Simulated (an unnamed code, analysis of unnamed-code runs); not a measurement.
# A hop of Li in Li5NCl2 (R-3m), charge +1, part 2 of 4

Aim: the barrier of one jump in Li5NCl2 (R-3m) at charge +1: Li_i hop between interstitial places. The model is a cell of 72 host atoms with 1 Li put in; Li is the atom that moves.

unnamed code; plane-wave PAW DFT, PBEsol; nudged elastic band between two relaxed defect structures at fixed charge in a uniform background.

So far: Set-up; Relaxation of the start point, charge +1.

## 3. Relaxation of the end point, charge +1

Level of this step: plane-wave PAW DFT, PBEsol; relaxation of all atoms of a defect supercell at fixed charge in a uniform background (unnamed code).

The end point is relaxed in the same cell and settings, so that the two energies compare. Atoms more than 3.2 Å from the middle of the hop start where the first relaxation left them, the nearer ones on or close to their ideal places, with small random displacements.

Input file qp1.end/input.yaml:

```yaml
crystal:
  lattice:
    - [-5.40730521, 9.36572736, -2.0e-08]
    - [-10.81461042, 0.0, 0.0]
    - [-1.80243507, 1.04063639, 9.46197695]
  atoms:
    - { symbol: Li, position: [0.16570825, 0.16624746, 0.49877765] }
    - { symbol: Li, position: [0.02111631, 0.02160553, 0.80218384] }
    - { symbol: Li, position: [0.3111025, 0.31166948, 0.1997593] }
    - { symbol: Li, position: [0.1082008, 0.10871287, 0.02336505] }
    - { symbol: Li, position: [0.2240707, 0.22457007, 0.98142634] }
    - { symbol: "N", position: [-0.00065374, -0.00015168, 0.00225395] }
    - { symbol: Cl, position: [0.2611009, 0.26154512, 0.6503764] }
    - { symbol: Cl, position: [0.07190691, 0.07238337, 0.34698596] }
    - { symbol: Li, position: [0.16582689, 0.50141392, 0.49876267] }
    - { symbol: Li, position: [0.02667929, 0.35174786, 0.80041847] }
    - { symbol: Li, position: [0.31103518, 0.64401944, 0.19928303] }
    - { symbol: Li, position: [0.10772309, 0.44245426, 0.02302991] }
    - { symbol: Li, position: [0.22428038, 0.55767247, 0.9781152] }
    - { symbol: "N", position: [-0.00030091, 0.33328315, 0.00024868] }
    - { symbol: Cl, position: [0.26064798, 0.59398132, 0.65416814] }
    - { symbol: Cl, position: [0.07518186, 0.40447083, 0.34315765] }
    - { symbol: Li, position: [0.16666667, 0.83333333, 0.5] }
    - { symbol: Li, position: [0.02197957, 0.69075689, 0.80052365] }
    - { symbol: Li, position: [0.31047942, 0.97810206, 0.20009023] }
    - { symbol: Li, position: [0.10827238, 0.7749382, 0.02387488] }
    - { symbol: Li, position: [0.22261425, 0.89203441, 0.98047936] }
    - { symbol: "N", position: [-0.00070096, 0.66704599, 0.00040534] }
    - { symbol: Cl, position: [0.26064798, 0.92731465, 0.65416814] }
    - { symbol: Cl, position: [0.07201502, 0.73876651, 0.34683139] }
    - { symbol: Li, position: [0.50090342, 0.16634066, 0.49877438] }
    - { symbol: Li, position: [0.35121219, 0.02719771, 0.80042463] }
    - { symbol: Li, position: [0.64350932, 0.31156371, 0.19929081] }
    - { symbol: Li, position: [0.44194109, 0.10823335, 0.02305232] }
    - { symbol: Li, position: [0.55715542, 0.224798, 0.97807988] }
    - { symbol: "N", position: [0.3327823, 0.00020112, 0.00025706] }
    - { symbol: Cl, position: [0.59446213, 0.25776759, 0.65558489] }
    - { symbol: Cl, position: [0.40397456, 0.07574852, 0.34310555] }
    - { symbol: Li, position: [0.5, 0.5, 0.5] }
    - { symbol: Li, position: [0.352901, 0.35342426, 0.80085624] }
    - { symbol: Li, position: [0.64432282, 0.64432282, 0.20109462] }
    - { symbol: Li, position: [0.44195436, 0.44246223, 0.02121675] }
    - { symbol: Li, position: [0.55810168, 0.55860451, 0.97089249] }
    - { symbol: "N", position: [0.33275886, 0.33328891, 0.00052275] }
    - { symbol: Cl, position: [0.59398132, 0.59398132, 0.65416814] }
    - { symbol: Cl, position: [0.40410011, 0.40462707, 0.34367011] }
    - { symbol: Li, position: [0.5, 0.83333333, 0.5] }
    - { symbol: Li, position: [0.35567718, 0.68901051, 0.79890538] }
    - { symbol: Li, position: [0.64386873, 0.97878558, 0.20028445] }
    - { symbol: Li, position: [0.44169527, 0.77679512, 0.01358598] }
    - { symbol: Li, position: [0.55765002, 0.89266559, 0.97431023] }
    - { symbol: "N", position: [0.33260276, 0.66740071, -0.00066437] }
    - { symbol: Cl, position: [0.59412595, 0.93087084, 0.65471072] }
    - { symbol: Cl, position: [0.40601868, 0.73935202, 0.34583186] }
    - { symbol: Li, position: [0.83581298, 0.16050296, 0.50233559] }
    - { symbol: Li, position: [0.69022133, 0.02251011, 0.80054955] }
    - { symbol: Li, position: [0.97756524, 0.31102257, 0.2000805] }
    - { symbol: Li, position: [0.77441358, 0.1087863, 0.02391389] }
    - { symbol: Li, position: [0.89153712, 0.22310229, 0.98044845] }
    - { symbol: "N", position: [0.66653436, -0.00019241, 0.00042495] }
    - { symbol: Cl, position: [0.92958691, 0.25800556, 0.65514869] }
    - { symbol: Cl, position: [0.73827404, 0.0725417, 0.34682515] }
    - { symbol: Li, position: [0.83333333, 0.5, 0.5] }
    - { symbol: Li, position: [0.69166622, 0.34925609, 0.79970474] }
    - { symbol: Li, position: [0.97829353, 0.64437484, 0.20027444] }
    - { symbol: Li, position: [0.77629717, 0.44219569, 0.01357797] }
    - { symbol: Li, position: [0.89215158, 0.55817092, 0.97428214] }
    - { symbol: "N", position: [0.66688909, 0.33310866, -0.0006583] }
    - { symbol: Cl, position: [0.93042849, 0.59452735, 0.65474513] }
    - { symbol: Cl, position: [0.73935202, 0.40601868, 0.34583186] }
    - { symbol: Li, position: [0.83618873, 0.83670144, 0.50234065] }
    - { symbol: Li, position: [0.69142225, 0.69200005, 0.79204575] }
    - { symbol: Li, position: [0.97724545, 0.97775162, 0.20262927] }
    - { symbol: Li, position: [0.77612064, 0.77662725, 0.01556364] }
    - { symbol: Li, position: [0.89126799, 0.89179262, 0.98090855] }
    - { symbol: "N", position: [0.66783066, 0.66832707, -0.0100459] }
    - { symbol: Cl, position: [0.92737703, 0.92786255, 0.65534837] }
    - { symbol: Cl, position: [0.73935202, 0.73935202, 0.34583186] }
    - { symbol: Li, position: [0.3897, 0.7091, 0.5721] }
total_charge: 1
basis:
  ecutwfc: 420
  xc_grid: 2
hamiltonian:
  xc: pbesol
kpoints:
  mp_grid: { grid: [1, 1, 1] }
scf:
  occupations: { method: fixed }
  max_iter: 120
output:
  forces: true
relax:
  f_tol: 0.015
  max_steps: 70
  random_displacement: { amplitude: 0.01, seed: 2512 }
```

On the command line:

```sh
dft run input.yaml --threads 4 --pin off --max-ram 7536MiB --backend cpu --events-out ev --progress --plain --runs-dir out
```

Numbers of over 12 decimals in the logs are rounded to 6 here.

Output:

```text
[...]
Crystal: 73 atoms, lattice volume = 958.372 Å³
Basis set: ecut = 420 eV, 18707 PW (Γ), exchange–correlation on 150×150×144 points (8 copies of the dense FFT grid, shifted against one another)
Bands: 227, of which v1, the nominal top of the filled ones, is band 154 counted from 1 (153 counted from 0)
Symmetry: 1 space group operations
k-points: 1
[...]
SCF iter   1: F=—  HF=-31922.662703 eV  |F-HF|=—  |Δ(HF+E_count)|=         —  Δρ=2.35e-3  dr2=1.75e-1  ethr=1.77e-3  ⟨swp⟩=6.0  Hψ=717  notcnv=0  defer=70
[...]
SCF iter   7: F=-31922.589657 eV  HF=-31922.589656 eV  |F-HF|=3.38e-7  |Δ(HF+E_count)|=   9.96e-6  Δρ=1.73e-5  dr2=3.09e-6  ethr=1.83e-9  ⟨swp⟩=2.0  Hψ=608  notcnv=0
SCF 1 converged in 7 iterations: F = -31922.589657 eV  dr2 = 3.09e-6
[...]
--- Relaxed structure (7 steps of the walk, 7 accepted, 0 SCFs on fresh bases) ---
  F+E_penalty+E_count = -31923.69168954 eV   max|allowed force component| = 8.244e-3 eV/Å
  atoms:
    - { symbol: Li, position: [0.163830, 0.172759, 0.497812] }
    - { symbol: Li, position: [0.021943, 0.022394, 0.799991] }
    [... 12 atoms left out ...]
    - { symbol: Cl, position: [0.263609, 0.596582, 0.648252] }
    [... 7 atoms left out ...]
    - { symbol: Cl, position: [0.263532, 0.925236, 0.649848] }
    [... 9 atoms left out ...]
    - { symbol: Li, position: [0.523665, 0.455839, 0.486343] }
    [... 1 atom left out ...]
    - { symbol: Li, position: [0.650733, 0.641157, 0.200402] }
    [... 3 atoms left out ...]
    - { symbol: Cl, position: [0.592244, 0.596522, 0.649802] }
    [... 1 atom left out ...]
    - { symbol: Li, position: [0.524810, 0.858048, 0.485757] }
    - { symbol: Li, position: [0.354116, 0.687338, 0.817195] }
    [... 5 atoms left out ...]
    - { symbol: Cl, position: [0.408621, 0.741830, 0.331026] }
    [... 15 atoms left out ...]
    - { symbol: Cl, position: [0.741924, 0.403363, 0.345063] }
    [... 8 atoms left out ...]
    - { symbol: Li, position: [0.383159, 0.716196, 0.560192] }
[key lines of the parts left out:]
SCF converged after 3 iterations
Free energy (F): -31923.691690 eV
Fermi energy:    4.762399 eV
```

Run time: 8.8 s. Hardware: 4 threads of AMD EPYC 9R45, shared host; peak memory 1 GiB; 31 s of CPU time.

Relaxation path:

```
step  energy less that of the first step (eV)  largest force component (eV/Å)
   1                                   0.0000                          1.2893
   2                                  -0.7953                          0.5947
   3                                  -1.0701                          0.2137
   4                                  -1.0945                          0.1456
   5                                  -1.0947                          0.0842
   6                                  -1.1020                          0.0082
   7                                  -1.1020                          0.0082
```

The atoms that moved most (Å, from the sites as typed, ahead of the random displacement):

```
atom      dx      dy      dz  length
Li41  -0.376   0.218  -0.135   0.455
Li33   0.374   0.208  -0.129   0.447
Li17   0.008  -0.426  -0.130   0.445
Li42  -0.007   0.005   0.173   0.173
Li37  -0.005   0.016   0.150   0.151
Li44  -0.005   0.015   0.145   0.146
Cl48  -0.014   0.009  -0.140   0.141
Li73  -0.020  -0.073  -0.113   0.136
```

Neighbours of Li73 at the end:

```
atom  distance (Å)
Cl48         2.168
Cl15         2.219
Cl23         2.220
Cl39         2.220
Li42         2.432
Li41         2.598
Li33         2.611
Li17         2.612
```

Read from the output:

```
free energy                                                                                       : -31923.6917 eV
r.m.s. move of the farther half of the atoms                                                      : 0.03578 Å
largest move from the ideal geometry of this structure, a common shift of the far atoms taken out : 0.4539 Å
```

The relaxation gained 1.102 eV and ended with a largest force component of 0.0082 eV/Å. The end lies within 1 meV of the start.

(Part 2 of 4 ends here.)

[Logs are printed without paths, hosts, clocks, repeated set-up lines and the standing remarks that a program may print on its own settings, such as how far it seeks lower states.]

[Hosts, paths, dates, database ids (printed as entryN), source tags and the programs' standing remarks are cut or masked in the printed files.]
